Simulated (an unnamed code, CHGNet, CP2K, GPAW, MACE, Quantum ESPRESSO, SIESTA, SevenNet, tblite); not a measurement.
# Quantum ESPRESSO on H11C3IN2 (P2_1/c) (68 atoms): settings compared

How far do other settings of Quantum ESPRESSO move the forces in H11C3IN2 (P2_1/c) (68 atoms)? One run of the same program serves as the yardstick.

Method: the method is named at each step, in Quantum ESPRESSO 7.5.

### 1. The structure

The cell holds 68 atoms: 44 H, 12 C, 4 I and 8 N. Its edges and angles: a = 5.015 Å, b = 10.147 Å, c = 14.500 Å, α = 90.0°, β = 103.6°, γ = 90.0°. It derives from H11C3IN2 (P2_1/c), repeated 1×1×1. H11C3IN2, space group P2_1/c, structure from the Crystallography Open Database, 1 x 1 x 1 conventional cells; positions as listed; bonds to H set to neutron lengths (C-H 1.089, N-H 1.015, O-H 0.983, B-H 1.19 Å) where the listed ones are shorter. Then every atom was moved at random, 0.03 Å r.m.s. a Cartesian component (hydrogen 0.6 of that).

The yardstick, on the same geometry:

```
method                                           : Kohn-Sham DFT, PBE, SSSP efficiency 1.3.0 pseudopotentials, plane waves (Quantum ESPRESSO 7.5); sssp-pbe-1.3.0-efficiency, cutoffs 60/480 Ry, Γ point
r.m.s. force component                           : 1.381 eV/Å
longest force                                    : 6.682 eV/Å
pressure                                         : 3.688 GPa
gap (highest filled to lowest empty level) : 4.363 eV
time                                             : 43 s on 2 MPI ranks of Arm Neoverse V2, shared host
CPU time                                         : 87 s
```

### 2. PBE+D3(BJ), sssp-1.3.0-efficiency, 60/480 Ry

Method: Kohn-Sham DFT, PBE+D3(BJ), SSSP efficiency 1.3.0 pseudopotentials, plane waves.

The input, pw.in:

```
&control
  calculation = 'scf'
  pseudo_dir = './pseudo'
  outdir = './tmp'
  disk_io = 'none'
  tprnfor = .true.
  tstress = .true.
/
&system
  ibrav = 0
  nat = 68
  ntyp = 4
  ecutwfc = 60
  ecutrho = 480
  nosym = .true.
  occupations = 'smearing'
  smearing = 'fd'
  degauss = 0.003675
  vdw_corr = 'dft-d3'
  dftd3_version = 4
  dftd3_threebody = .false.
/
&electrons
  conv_thr = 3.4e-07
  electron_maxstep = 100
  mixing_beta = 0.4
  mixing_mode = 'plain'
  diagonalization = 'david'
/
ATOMIC_SPECIES
H 1.008 H.upf
C 12.011 C.upf
I 126.904 I.upf
N 14.007 N.upf
CELL_PARAMETERS angstrom
5.01520 0.00000 0.00000
0.00000 10.14700 0.00000
-3.40914 0.00000 14.09395
ATOMIC_POSITIONS crystal
H 0.02333 0.93564 0.29321
H 0.96882 0.43182 0.20868
H 0.96547 0.06900 0.70464
H 0.03431 0.56695 0.79378
H 0.88328 0.00106 0.37494
H 0.11141 0.49905 0.12382
H 0.11216 0.99842 0.62488
H 0.88073 0.50358 0.87904
H 0.18952 0.91997 0.40688
H 0.81332 0.42204 0.09306
H 0.81664 0.07959 0.59337
H 0.18836 0.58232 0.90937
H 0.87260 0.36019 0.34856
H 0.12813 0.85921 0.15083
H 0.12013 0.64258 0.65082
H 0.87725 0.14541 0.84890
H 0.17401 0.43392 0.36956
H 0.83128 0.93757 0.13090
H 0.82928 0.56156 0.63071
H 0.16472 0.06264 0.86713
H 0.82315 0.54600 0.43372
H 0.17554 0.04856 0.06582
H 0.17266 0.45596 0.56603
H 0.82734 0.95217 0.93379
H 0.62881 0.56265 0.31641
H 0.36756 0.06189 0.18317
H 0.37510 0.44010 0.68253
H 0.63294 0.94109 0.81657
H 0.02127 0.68663 0.27603
H 0.98157 0.18736 0.22615
H 0.98468 0.31727 0.72758
H 0.01423 0.81447 0.77477
H 0.19529 0.67844 0.39476
H 0.80161 0.17898 0.10387
H 0.80704 0.32424 0.60614
H 0.20162 0.81777 0.89438
H 0.63385 0.80715 0.31610
H 0.35719 0.30880 0.18267
H 0.35359 0.19268 0.68452
H 0.64571 0.69219 0.81662
H 0.80524 0.79399 0.44013
H 0.19054 0.29423 0.06084
H 0.18911 0.20611 0.55967
H 0.81285 0.70464 0.94018
C 0.83602 0.55455 0.36095
C 0.16696 0.05424 0.14115
C 0.15931 0.44325 0.63592
C 0.83821 0.94120 0.86171
C 0.99745 0.67695 0.34847
C 0.01301 0.17686 0.15097
C 0.99337 0.31911 0.64847
C 0.98395 0.82202 0.84619
C 0.83986 0.80111 0.36433
C 0.14835 0.30191 0.13368
C 0.15866 0.19980 0.62901
C 0.84087 0.70038 0.87046
[... 8 atom lines left out ...]
N 0.97079 0.43282 0.33325
N 0.02122 0.93560 0.16439
N 0.02237 0.55785 0.66781
N 0.97488 0.06081 0.83344
K_POINTS gamma
```

Command:

```bash
OMP_NUM_THREADS=1 mpirun -np 2 pw.x -in pw.in > output.txt
```

What it wrote:

```text
Program PWSCF
     gamma-point specific algorithms are used
     Parallelization info
     sticks:   dense  smooth     PW     G-vecs:    dense   smooth      PW
     Min        3470    1738    434               429734   151997   19006
     Max        3473    1739    435               429737   151998   19007
     Sum        6943    3477    869               859471   303995   38013
     bravais-lattice index     =            0
     lattice parameter (alat)  =       9.4774  a.u.
     unit-cell volume          =    4840.1101 (a.u.)^3
     number of atoms/cell      =           68
     number of atomic types    =            4
     number of electrons       =       160.00
     number of Kohn-Sham states=           96
     kinetic-energy cutoff     =      60.0000  Ry
     charge density cutoff     =     480.0000  Ry
     scf convergence threshold =      3.4E-07
     mixing beta               =       0.4000
     number of iterations used =            8  plain     mixing
     Exchange-correlation= PBE
                           (   1   4   3   4   0   0   0)
     crystal axes: (cart. coord. in units of alat)
               a(1) = (   1.000000   0.000000   0.000000 )
               a(2) = (   0.000000   2.023249   0.000000 )
               a(3) = (  -0.679762   0.000000   2.810247 )
     reciprocal axes: (cart. coord. in units 2 pi/alat)
               b(1) = (  1.000000 -0.000000  0.241887 )
               b(2) = (  0.000000  0.494254 -0.000000 )
               b(3) = (  0.000000  0.000000  0.355841 )
     PseudoPot. # 1 for H :
     Pseudo is Ultrasoft, Zval =  1.0
     PseudoPot. # 2 for C :
     Pseudo is Projector augmented-wave + core cor, Zval =  4.0
     PseudoPot. # 3 for I :
     Pseudo is Projector augmented-wave + core cor, Zval =  7.0
     PseudoPot. # 4 for N :
     Pseudo is Ultrasoft + core correction, Zval =  5.0
     atomic species   valence    mass     pseudopotential
     H                 1.00     1.00800     H ( 1.00)
     C                 4.00    12.01100     C ( 1.00)
     I                 7.00   126.90400     I ( 1.00)
     N                 5.00    14.00700     N ( 1.00)
     No symmetry found
   Cartesian axes
     --------------------------------------------
     DFT-D3 Dispersion Correction (no 3-body):
     --------------------------------------------
       Reference C6 values for interpolation:
         atom   Coordination number   C6
         H          0.912             6.05
         H          0.000            15.18
         C          0.000            98.23
         C          0.987            86.49
         C          1.998            58.72
         C          2.999            51.56
[...]
N          2.990            31.16
         I          0.000           703.93
         I          0.997           717.00
       Values used:
         atom   Coordination number  R0_AB[au]  C6      C8
         H          1.025            2.062      6.16     74.46
         H          1.033            2.062      6.15     74.39
         H          1.027            2.062      6.16     74.45
         H          1.024            2.062      6.16     74.47
         H          1.076            2.062      6.13     74.07
         H          1.067            2.062      6.13     74.13
[...]
N          3.085            2.478     31.24    689.26
         N          3.085            2.478     31.24    689.26
         N          3.083            2.478     31.24    689.28
         Molecular C6 ( Ry / a.u.^6 ) =    109956.05
     number of k points=     1  Fermi-Dirac smearing, width (Ry)=  0.0037
                       cart. coord. in units 2pi/alat
        k(    1) = (   0.0000000   0.0000000   0.0000000), wk =   2.0000000
     Dense  grid:   429736 G-vectors     FFT dimensions: (  72, 135, 192)
     Smooth grid:   151998 G-vectors     FFT dimensions: (  48,  96, 135)
     Initial potential from superposition of free atoms
     starting charge     159.9987, renormalised to     160.0000
     Starting wfcs are  140 randomized atomic wfcs
     Self-consistent Calculation
     iteration #  1     ecut=    60.00 Ry     beta= 0.40
     total energy              =   -1950.61577342 Ry
     estimated scf accuracy    <       6.05726567 Ry
     iteration #  2     ecut=    60.00 Ry     beta= 0.40
     total energy              =   -1951.11369825 Ry
     estimated scf accuracy    <       0.71378484 Ry
     iteration #  3     ecut=    60.00 Ry     beta= 0.40
     total energy              =   -1951.17483242 Ry
     estimated scf accuracy    <       0.15263367 Ry
     iteration #  4     ecut=    60.00 Ry     beta= 0.40
     total energy              =   -1951.18889963 Ry
     estimated scf accuracy    <       0.01491719 Ry
     iteration #  5     ecut=    60.00 Ry     beta= 0.40
     total energy              =   -1951.19107556 Ry
     estimated scf accuracy    <       0.00083965 Ry
     iteration #  6     ecut=    60.00 Ry     beta= 0.40
     total energy              =   -1951.19120610 Ry
     estimated scf accuracy    <       0.00040457 Ry
     iteration #  7     ecut=    60.00 Ry     beta= 0.40
     total energy              =   -1951.19131789 Ry
     estimated scf accuracy    <       0.00007589 Ry
     iteration #  8     ecut=    60.00 Ry     beta= 0.40
     total energy              =   -1951.19131662 Ry
     estimated scf accuracy    <       0.00001653 Ry
     iteration #  9     ecut=    60.00 Ry     beta= 0.40
     total energy              =   -1951.19132264 Ry
     estimated scf accuracy    <       0.00000377 Ry
     iteration # 10     ecut=    60.00 Ry     beta= 0.40
     End of self-consistent calculation
          k = 0.0000 0.0000 0.0000 ( 19007 PWs)   bands (ev):
   -18.9737 -18.8688 -18.7546 -18.6448 -16.7620 -16.7001 -16.6592 -16.4906
   -13.9137 -13.8326 -13.8255 -13.7720 -11.0519 -11.0316 -10.9997 -10.8694
    -9.7700  -9.7276  -9.7182  -9.6504  -9.5217  -9.4915  -9.3363  -9.3270
    -8.5009  -8.4680  -8.2443  -8.2041  -8.1383  -8.0644  -8.0352  -7.8314
    -6.8832  -6.8584  -6.6600  -6.5687  -6.4275  -6.3843  -6.3424  -6.1737
    -6.1051  -6.0213  -5.9239  -5.7283  -5.2027  -5.0244  -4.8476  -4.8060
[...]
0.2305   0.2980   0.3804   0.4251   0.5124   0.5536   0.5571   0.6030
     4.9664   5.2843   5.5655   5.6466   5.6966   5.7882   5.9525   6.0423
     6.3101   6.4470   6.6488   6.6855   6.7698   6.9232   6.9606   7.2353
     the Fermi energy is     2.6336 ev
!    total energy              =   -1951.19132353 Ry
     estimated scf accuracy    <       0.00000021 Ry
     smearing contrib. (-TS)   =       0.00000000 Ry
     internal energy E=F+TS    =   -1951.19132353 Ry
     The total energy is F=E-TS. E is the sum of the following terms:
     one-electron contribution =    -320.04469324 Ry
     hartree contribution      =     213.09737615 Ry
     xc contribution           =    -298.61257255 Ry
     ewald contribution        =    -189.23650160 Ry
     DFT-D3 Dispersion         =      -0.31604440 Ry
     one-center paw contrib.   =   -1356.07888789 Ry
     convergence has been achieved in  10 iterations
     Forces acting on atoms (cartesian axes, Ry/au):
     atom    1 type  1   force =     0.02214133    0.01175404   -0.07000110
     atom    2 type  1   force =    -0.02608440    0.02249578    0.08465114
     atom    3 type  1   force =    -0.04244199   -0.01915655    0.14544841
     atom    4 type  1   force =    -0.01592204   -0.01127245   -0.03505543
     atom    5 type  1   force =    -0.03166508    0.05742155    0.02038437
     atom    6 type  1   force =     0.03615151    0.06680173   -0.00574485
[...]
atom   66 type  4   force =     0.09909515    0.08662446    0.10455599
     atom   67 type  4   force =     0.08045142    0.01943518    0.03230457
     atom   68 type  4   force =    -0.12137922   -0.00855617   -0.06632672
     Total force =     0.766752     Total SCF correction =     0.000604
     Computing stress (Cartesian axis) and pressure
          total   stress  (Ry/bohr**3)                   (kbar)     P=       26.26
   0.00031428  -0.00001111   0.00002213           46.23       -1.63        3.26
  -0.00001111   0.00002855  -0.00000091           -1.63        4.20       -0.13
   0.00002213  -0.00000091   0.00019263            3.26       -0.13       28.34
     Message from routine punch:
     Nothing written, as per user request (disk_io='none')
```

Run time: 43 s. Hardware: 2 MPI ranks of Arm Neoverse V2, shared host; peak memory 1.3 GiB.

Banners, paths, timers and routine set-up lines are dropped from the logs unmarked, and long logs keep their key lines alone; longer cuts are marked.

Against the reference:

```yaml
r_m_s_force_component: 1.38 eV/Å
r_m_s_difference_of_force_components: 3.834 meV/Å
longest_difference_of_force_vectors: 12.87 meV/Å
force_difference_over_r_m_s_force: 0.2778 %
slope_of_forces_against_the_reference_s: 0.9998
correlation_of_force_components: 1
spacing_of_highest_filled_and_lowest_empty_level: 4.363 eV
gap_difference: 0 eV
pressure: 2.626 GPa
pressure_difference: -1.062 GPa
```

Length of the force difference by element (eV/Å):

```tsv
element	atoms	mean	most
C	12	0.0064	0.0099
H	44	0.005	0.0084
I	4	0.012	0.013
N	8	0.0089	0.011
```

Levels nearest the highest filled one (eV from it): -0.75, -0.64, -0.48, -0.40, -0.37, -0.30, -0.22, -0.18, -0.09, -0.05, -0.05, 0.00, 4.36, 4.68, 4.96, 5.04, 5.09, 5.19, 5.35, 5.44, 5.71, 5.84, 6.05, 6.08.

A closer look about C51, which bears the longest force: 9 atoms, nearest first, numbered in the order of the input, with positions taken from that point.

```tsv
atom	x	y	z	distance (Å)	bonds	Fx	Fy	Fz (eV/Å)
C51	0.00	0.00	0.00	0.00	4	4.72	-0.06	4.72
H35	-0.79	0.05	-0.60	0.99	1	-3.82	0.09	-2.86
H31	-0.31	-0.02	1.11	1.16	1	0.26	-0.02	-1.57
C55	0.90	-1.21	-0.27	1.53	4	-1.74	-0.67	2.23
C47	0.88	1.26	-0.18	1.54	4	-0.79	0.00	2.68
H43	1.28	-1.15	-1.25	2.13	1	0.63	-0.42	-1.37
H23	1.18	1.39	-1.16	2.16	1	0.66	0.05	-2.24
H39	1.68	-1.28	0.51	2.18	1	-0.15	0.11	-0.48
H27	1.80	1.23	0.48	2.23	1	-0.62	-0.23	-0.50
```

Forces lie 0.28 % from the reference's, at 0.99 times its CPU time.

Left out of this page: QE PBE, sssp-1.3.0-efficiency, 60/480 Ry (killed or ended with an error).

### 3. What came out

```
force difference from the reference : QE PBE+D3(BJ), sssp-1.3.0-efficiency, 60/480 Ry, 0.28 %
its CPU time                        : 86 s
```

In words: In the reference's own program, potentials and cutoffs, a change of model alone moves forces by 0.28 % (QE PBE+D3(BJ), sssp-1.3.0-efficiency, 60/480 Ry). The reference's pressure holds the uncorrected Pulay stress of its 60 Ry basis, so small pressure differences, and their order, may be the reference's own error. The cell is under 6 Å thick along one periodic direction, so every atom has periodic images of itself close by, which move with it. The reference's stress is far from hydrostatic: its diagonal is 5.7, 1.5, 3.9 GPa, compression counted positive. The reference's PBE has no dispersion term, which matters for the binding between molecules or layers. The published positions, changed by the recipe (random displacements or longer bonds to H), lie far from the minimum at this level of theory. The reference's pressure of 3.7 GPa belongs to a cell and atoms that aren't relaxed at this level. The electronic-structure runs sample only Γ, in a cell whose shortest periodic width is 5 Å. Spin–orbit coupling is left out, which matters for the levels of the heavy elements.

[Also dropped from logs without a mark: logging warnings of Python, and SIESTA's first energy breakdown and zero terms.]

[Logs are printed without paths, hosts, clocks, repeated set-up lines and the standing remarks that a program may print on its own settings, such as how far it seeks lower states.]

[Hosts, paths, dates, database ids (printed as entryN), source tags and the programs' standing remarks are cut or masked in the printed files.]
